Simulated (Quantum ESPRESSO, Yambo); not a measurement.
# PbI2 (P-3m1): G0W0 with Yambo, start to end, part 2 of 3

Aim: the G0W0 gap of PbI2 (P-3m1) on PBE, step by step.

Quantum ESPRESSO 7.5 and Yambo 5.3.0; PBE and many-body steps on it, plane waves. Known limits of the many-body steps: not at the basis limit; no spin-orbit coupling.

So far. Step 2 (Ground state): The gap is direct, at (0.000, 0.000, -0.500). Step 3 (Bands along the symmetry lines): The gap is 2.224 eV, as in the run before at this level.

## Step 4: Empty states on the mesh, 6×6×4 mesh, 94 bands

Level of this step: DFT, PBE, plane waves, norm-conserving pseudopotentials (Quantum ESPRESSO).

The sums over transitions need many empty states on a uniform mesh; this step solves for them.

The input, pw.in:

```
&control
  calculation = 'nscf'
  prefix = 'x'
  outdir = 'o'
  pseudo_dir = 'pseudo'
/
&system
  ibrav = 0
  nat = 3
  ntyp = 2
  ecutwfc = 76.0
  nbnd = 94
  force_symmorphic = .true.
/
&electrons
  conv_thr = 1e-9
  electron_maxstep = 80
  diago_full_acc = .true.
  diago_thr_init = 5e-6
/
ATOMIC_SPECIES
  Pb 207.2 Pb.upf
  I 126.9 I.upf
CELL_PARAMETERS angstrom
  4.5550000000 0.0000000000 0.0000000000
  -2.2775000000 3.9447457142 0.0000000000
  0.0000000000 0.0000000000 6.9770000000
ATOMIC_POSITIONS crystal
  Pb 0.0000000000 0.0000000000 0.0000000000
  I 0.3333333333 0.6666666667 0.2650000000
  I 0.6666666667 0.3333333333 0.7350000000
K_POINTS automatic
  6 6 4 0 0 0
```

Command:

```sh
$ OMP_NUM_THREADS=1 mpirun -n 32 pw.x -nk 4 -in pw.in > pw.out
```

Output:

```text
[banner, memory and clock lines left out]
Program PWSCF v.7.5 starts

     Atomic positions and unit cell read from directory:
     o/x.save/

     Message from routine setup:
     using ibrav=0 with symmetry is DISCOURAGED, use correct ibrav instead

     bravais-lattice index     =            0
     lattice parameter (alat)  =       8.6077  a.u.
     unit-cell volume          =     846.0046 (a.u.)^3
     number of atoms/cell      =            3
     number of atomic types    =            2
     number of electrons       =        72.00
     number of Kohn-Sham states=           94
     kinetic-energy cutoff     =      76.0000  Ry
     charge density cutoff     =     304.0000  Ry
     Exchange-correlation= PBE
                           (   1   4   3   4   0   0   0)

     celldm(1)=   8.607702  celldm(2)=   0.000000  celldm(3)=   0.000000
     celldm(4)=   0.000000  celldm(5)=   0.000000  celldm(6)=   0.000000

     crystal axes: (cart. coord. in units of alat)
               a(1) = (   1.000000   0.000000   0.000000 )
               a(2) = (  -0.500000   0.866025   0.000000 )
               a(3) = (   0.000000   0.000000   1.531723 )

     reciprocal axes: (cart. coord. in units 2 pi/alat)
               b(1) = (  1.000000  0.577350 -0.000000 )
               b(2) = (  0.000000  1.154701  0.000000 )
               b(3) = (  0.000000 -0.000000  0.652859 )
     Pseudo is Norm-conserving + core correction, Zval = 22.0
     Generated using ONCVPSP code by D. R. Hamann
     Using radial grid of 1692 points,  7 beta functions with:
     Pseudo is Norm-conserving + core correction, Zval = 25.0
     Generated using ONCVPSP code by D. R. Hamann
     Using radial grid of 1188 points,  8 beta functions with:
     Pb               22.00   207.20000     Pb( 1.00)
     I                25.00   126.90000     I ( 1.00)

     12 Sym. Ops., with inversion, found

   Cartesian axes

     site n.     atom                  positions (alat units)
         1        Pb     tau(   1) = (   0.0000000   0.0000000   0.0000000  )
         2        I      tau(   2) = (  -0.0000000   0.5773503   0.4059067  )
         3        I      tau(   3) = (   0.5000000   0.2886751   1.1258167  )

     number of k points=    24
                       cart. coord. in units 2pi/alat
        k(    1) = (   0.0000000   0.0000000   0.0000000), wk =   0.0138889
        k(    2) = (   0.0000000   0.0000000   0.1632148), wk =   0.0277778
        k(    3) = (   0.0000000   0.0000000  -0.3264297), wk =   0.0138889
[...]
[... 12 further rows ...]
        k(   23) = (   0.0000000   0.3849002  -0.1632148), wk =   0.0833333
        k(   24) = (  -0.1666667   0.4811252  -0.1632148), wk =   0.1666667

     Dense  grid:    75703 G-vectors     FFT dimensions: (  48,  48,  75)

     The potential is recalculated from file :
     o/x.save/charge-density

     Starting wfcs are   39 randomized atomic wfcs +   55 random wfcs

     Band Structure Calculation

     End of band structure calculation

          k = 0.0000 0.0000 0.0000 (  9463 PWs)   bands (ev):

  -168.0786-168.0785-132.5121-114.9381-114.9380-114.9363-114.9363-114.9362
  -114.9362 -74.2017 -74.1993 -74.1993 -37.3416 -37.3416 -37.3338 -37.3299
   -37.3299 -37.3241 -37.3241 -37.3240 -37.3240 -37.3223  -9.6075  -9.6075
    -9.5930  -9.5851  -9.5851  -5.7207  -4.9765  -0.3858   5.3592   5.4891
[...]
34.9931  35.1171  35.9909  35.9909  36.7522  36.7523

          k = 0.0000 0.0000 0.1632 (  9415 PWs)   bands (ev):

  -168.0785-168.0785-132.5120-114.9380-114.9379-114.9362-114.9362-114.9362
[...]
34.6879  35.0134  35.0134  35.2676  35.8010  37.4451

          k = 0.0000 0.0000-0.3264 (  9468 PWs)   bands (ev):

  -168.0786-168.0785-132.5121-114.9381-114.9380-114.9363-114.9363-114.9362
[...]
29.5436  29.7628  29.9356  30.2128  30.2128  30.8725  30.8725  31.0409
    31.3504  31.6090  32.2817  33.1708  33.3912  33.3912  34.2506  34.2506
    34.2578  34.6636  34.6636  35.0265  35.3774  37.7072

          k = 0.0000 0.1925 0.0000 (  9437 PWs)   bands (ev):

     [... further k-points ...]

     highest occupied, lowest unoccupied level (ev):     6.5136    8.7378

     XML data file, pseudopotentials, collected wavefunctions
```

Elapsed: 9.8 s, on 32 MPI ranks of Arm Neoverse V2, shared host; peak memory 1.8 GiB.

This step gave:

```yaml
gap: 2.224 eV
k_of_the_valence_top: 0, 0, -0.5
k_of_the_conduction_bottom: 0, 0, -0.5
least_direct_gap: 2.224 eV
k_points_computed: 24
lowest_point_of_the_top_converged_band_above_the_valence_top: 29.37 eV
```

On this mesh the gap is 2.224 eV.

## Step 5: Conversion and set-up

This step: Yambo 5.3.0; conversion and set-up on PBE, plane waves, norm-conserving pseudopotentials.

The states are converted to the many-body program's format and the q mesh is built.

Command:

```sh
$ (cd o/x.save; p2y > p2y.log; mv SAVE ../..); yambo > setup.log
```

Output:

```text
 Yambo, version 5.3.0

 [02] CORE Variables Setup
 =========================

  [02.01] Unit cells
  ==================

  Cell kind             :  HCP
  Atoms in the cell     :  Pb  I
  number of Pb atoms    :  1
  number of I  atoms    :  2

  List of atomic masses
  Mass of Pb    :  207.2000
  Mass of I     :  126.9000

  List of atomic coordinates    : [cc]
  Pb1       :  0.000000  0.000000  0.000000  order 1
  I1       : -0.43039E-09   4.9697       3.4939      order 2
  I2       :  4.303851  2.484830  9.690695  order 3

  Alat factors          :   8.60770   7.45449  13.18462 [a.u.]
  Direct lattice volume :  846.0046 [a.u.]
  Direct lattice vectors:  A[ 1 ]  A[ 2 ]  A[ 3 ]
   A[ 1 ]:  1.000000  0.000000  0.000000  [iru]
   8.607702  0.000000  0.000000  [cc]
   A[ 2 ]: -0.500000  1.000000  0.000000  [iru]
  -4.303851  7.454489  0.000000  [cc]
   A[ 3 ]:  0.000000  0.000000  1.000000  [iru]
    0.00000   0.00000  13.18462  [cc]

  Recip. lattice volume :  0.293202 [a.u.]
  Recip. lattice vectors:  B[ 1 ]  B[ 2 ]  B[ 3 ]
   B[ 1 ]:  1.000000  0.500000  0.000000  [iku]
   0.729949  0.421436 -0.000000  [cc]
   B[ 2 ]:  0.000000  1.000000  0.000000  [iku]
   0.000000  0.842873  0.000000  [cc]
   B[ 3 ]:  0.000000  0.000000  1.000000  [iku]
   0.000000 -0.000000  0.476554  [cc]

  [02.02] Symmetries
  ==================

  Inversion symmetry    : yes
  Spatial inversion     : yes
  Inversion index       :   7
  K-space Time-reversal : no
  Magnetic symmetries   : no
  Group table correct   : yes
  Symmetries units      :  [cc]

   [S  1]:   1.0000       0.0000       0.0000      0.80130E-17   1.0000       0.0000       0.0000       0.0000       1.0000
   [S  2]:   1.0000       0.0000       0.0000      0.80130E-17  -1.0000       0.0000       0.0000       0.0000      -1.0000
   [S  3]: -0.500000  0.866025  0.000000 -0.866025 -0.500000  0.000000  0.000000  0.000000  1.000000
[...]
[S 11]:  0.500000  0.866025  0.000000  0.866025 -0.500000  0.000000  0.000000  0.000000  1.000000
   [S 12]:  0.500000 -0.866025  0.000000 -0.866025 -0.500000  0.000000  0.000000  0.000000  1.000000

  [02.03] Reciprocal space
  ========================

  nG shells         :   3342
  nG charge         :   75703
  nG WFs            :  11281
  nC WFs            :   9516
  G-vecs. in first 80 shells:  [ Number ]
     1    3    9   11   23   35   37   43   55
    67   73   85   97   99  111  123  135  147
   159  183  185  197  221  233  239  251  263
[...]
953   965   977  1001  1013  1037  1049  1073
  ...
  Shell energy in first 80 shells:  [ mHa ]
[...]
6434.65      6574.39      6629.70      6705.44      6749.13      6862.68      6984.91      7101.40      7203.33
    7267.32      7284.82      7456.62      7459.56      7500.31      7573.11      7622.54      7771.09      7913.77
[...]
K [14]         [rlu]:  0.166667  0.166667  0.250000
         WF components:   9450
  [... 9 further k-points ...]
  K [24]         [rlu]: -0.166667  0.500000 -0.250000
         WF components:   9473

  [02.05] Energies & Occupations
  ==============================

  [X] === General ===
  [X] Electronic Temperature                        :  0.000000  0.000000 [eV K]
  [X] Bosonic    Temperature                        :  0.000000  0.000000 [eV K]
  [X] Finite Temperature mode                       : no
  [X] El. density                                   :  0.57432E+24 [cm-3]
  [X] Fermi Level                                   :  6.513593 [eV]

  [X] === Gaps and Widths ===
  [X] Conduction Band Min                           :  2.224239 [eV]
  [X] Valence Band Max                              :  0.000000 [eV]
  [X] Filled Bands                                  :   36
  [X] Empty Bands                                   :   37   94
  [X] Direct Gap                                    :  2.224239 [eV]
  [X] Direct Gap localized at k                     :  3
  [X] Indirect Gap                                  :  2.224239 [eV]
  [X] Indirect Gap between kpts                     :  3  3
  [X] Last valence band width                       :  0.783917 [eV]
  [X] 1st conduction band width                     :  2.091030 [eV]

  E @ K [ 1]:  [eV]
  -174.5921 -174.5921 -139.0257 -121.4517 -121.4516 -121.4498 -121.4498 -121.4498
[...]
occ @ K [ 1]
[...]
E @ K [ 2]:  [eV]
[...]
occ @ K [ 2]
[...]
E @ K [ 3]:  [eV]
[...]
occ @ K [ 3]
[...]
E @ K [ 8]:  [eV]
[...]
occ @ K [ 8]
[...]
E @ K [ 9]:  [eV]
[...]
occ @ K [ 9]
[...]
E @ K [10]:  [eV]
[...]
occ @ K [10]
[...]
E @ K [11]:  [eV]
[...]
occ @ K [11]
[...]
E @ K [12]:  [eV]
[...]
occ @ K [12]
[...]
E @ K [13]:  [eV]
[...]
occ @ K [13]
[...]
E @ K [14]:  [eV]
[...]
occ @ K [14]
[...]
[... 9 further k-points ...]
  E @ K [24]:  [eV]
[...]
occ @ K [24]
[...]
0.000000  0.000000  0.000000  0.000000  0.000000  0.000000  0.000000  0.000000
   0.000000  0.000000  0.000000  0.000000  0.000000  0.000000  0.000000  0.000000

 [03] Transferred momenta grid and indexing
 ==========================================

 IBZ Q-points                                      :  24
 BZ  Q-points                                      :  144

 K/Q-points units:
 rlu = crystal or reduced units; cc = cartesian coordinates; iku = interal k-units

 Q [ 1]         [rlu]:  0.000000  0.000000  0.000000
 Q [ 2]         [rlu]:  0.000000  0.000000  0.250000
 Q [ 3]         [rlu]:  0.000000  0.000000 -0.500000
[...]
Q [ 8]         [rlu]:  0.30842E-17  0.33333      0.25000
 Q [ 9]         [rlu]:  0.30842E-17  0.33333     -0.50000
 Q [10]         [rlu]: -0.46263E-17 -0.50000       0.0000
     [... 12 further rows ...]
 Q [23]         [rlu]:  0.30842E-17  0.33333     -0.25000
 Q [24]         [rlu]: -0.166667  0.500000 -0.250000

  [03.01] X indexes
  =================

   [03.01.01] Sigma indexes
   ========================

 [06] Game Over & Game summary
```

[end of part 2 of 3]

[Paths, hosts, dates, memory and timing lines, banners, echoed tables and standing remarks are left out of the program output.]

[Logs are printed without paths, hosts, clocks, repeated set-up lines and the standing remarks that a program may print on its own settings, such as how far it seeks lower states.]

[Runs of the session that timed out or met a known fault of the program may be left out.]

[Hosts, paths, dates, database ids (printed as entryN), source tags and the programs' standing remarks are cut or masked in the printed files.]
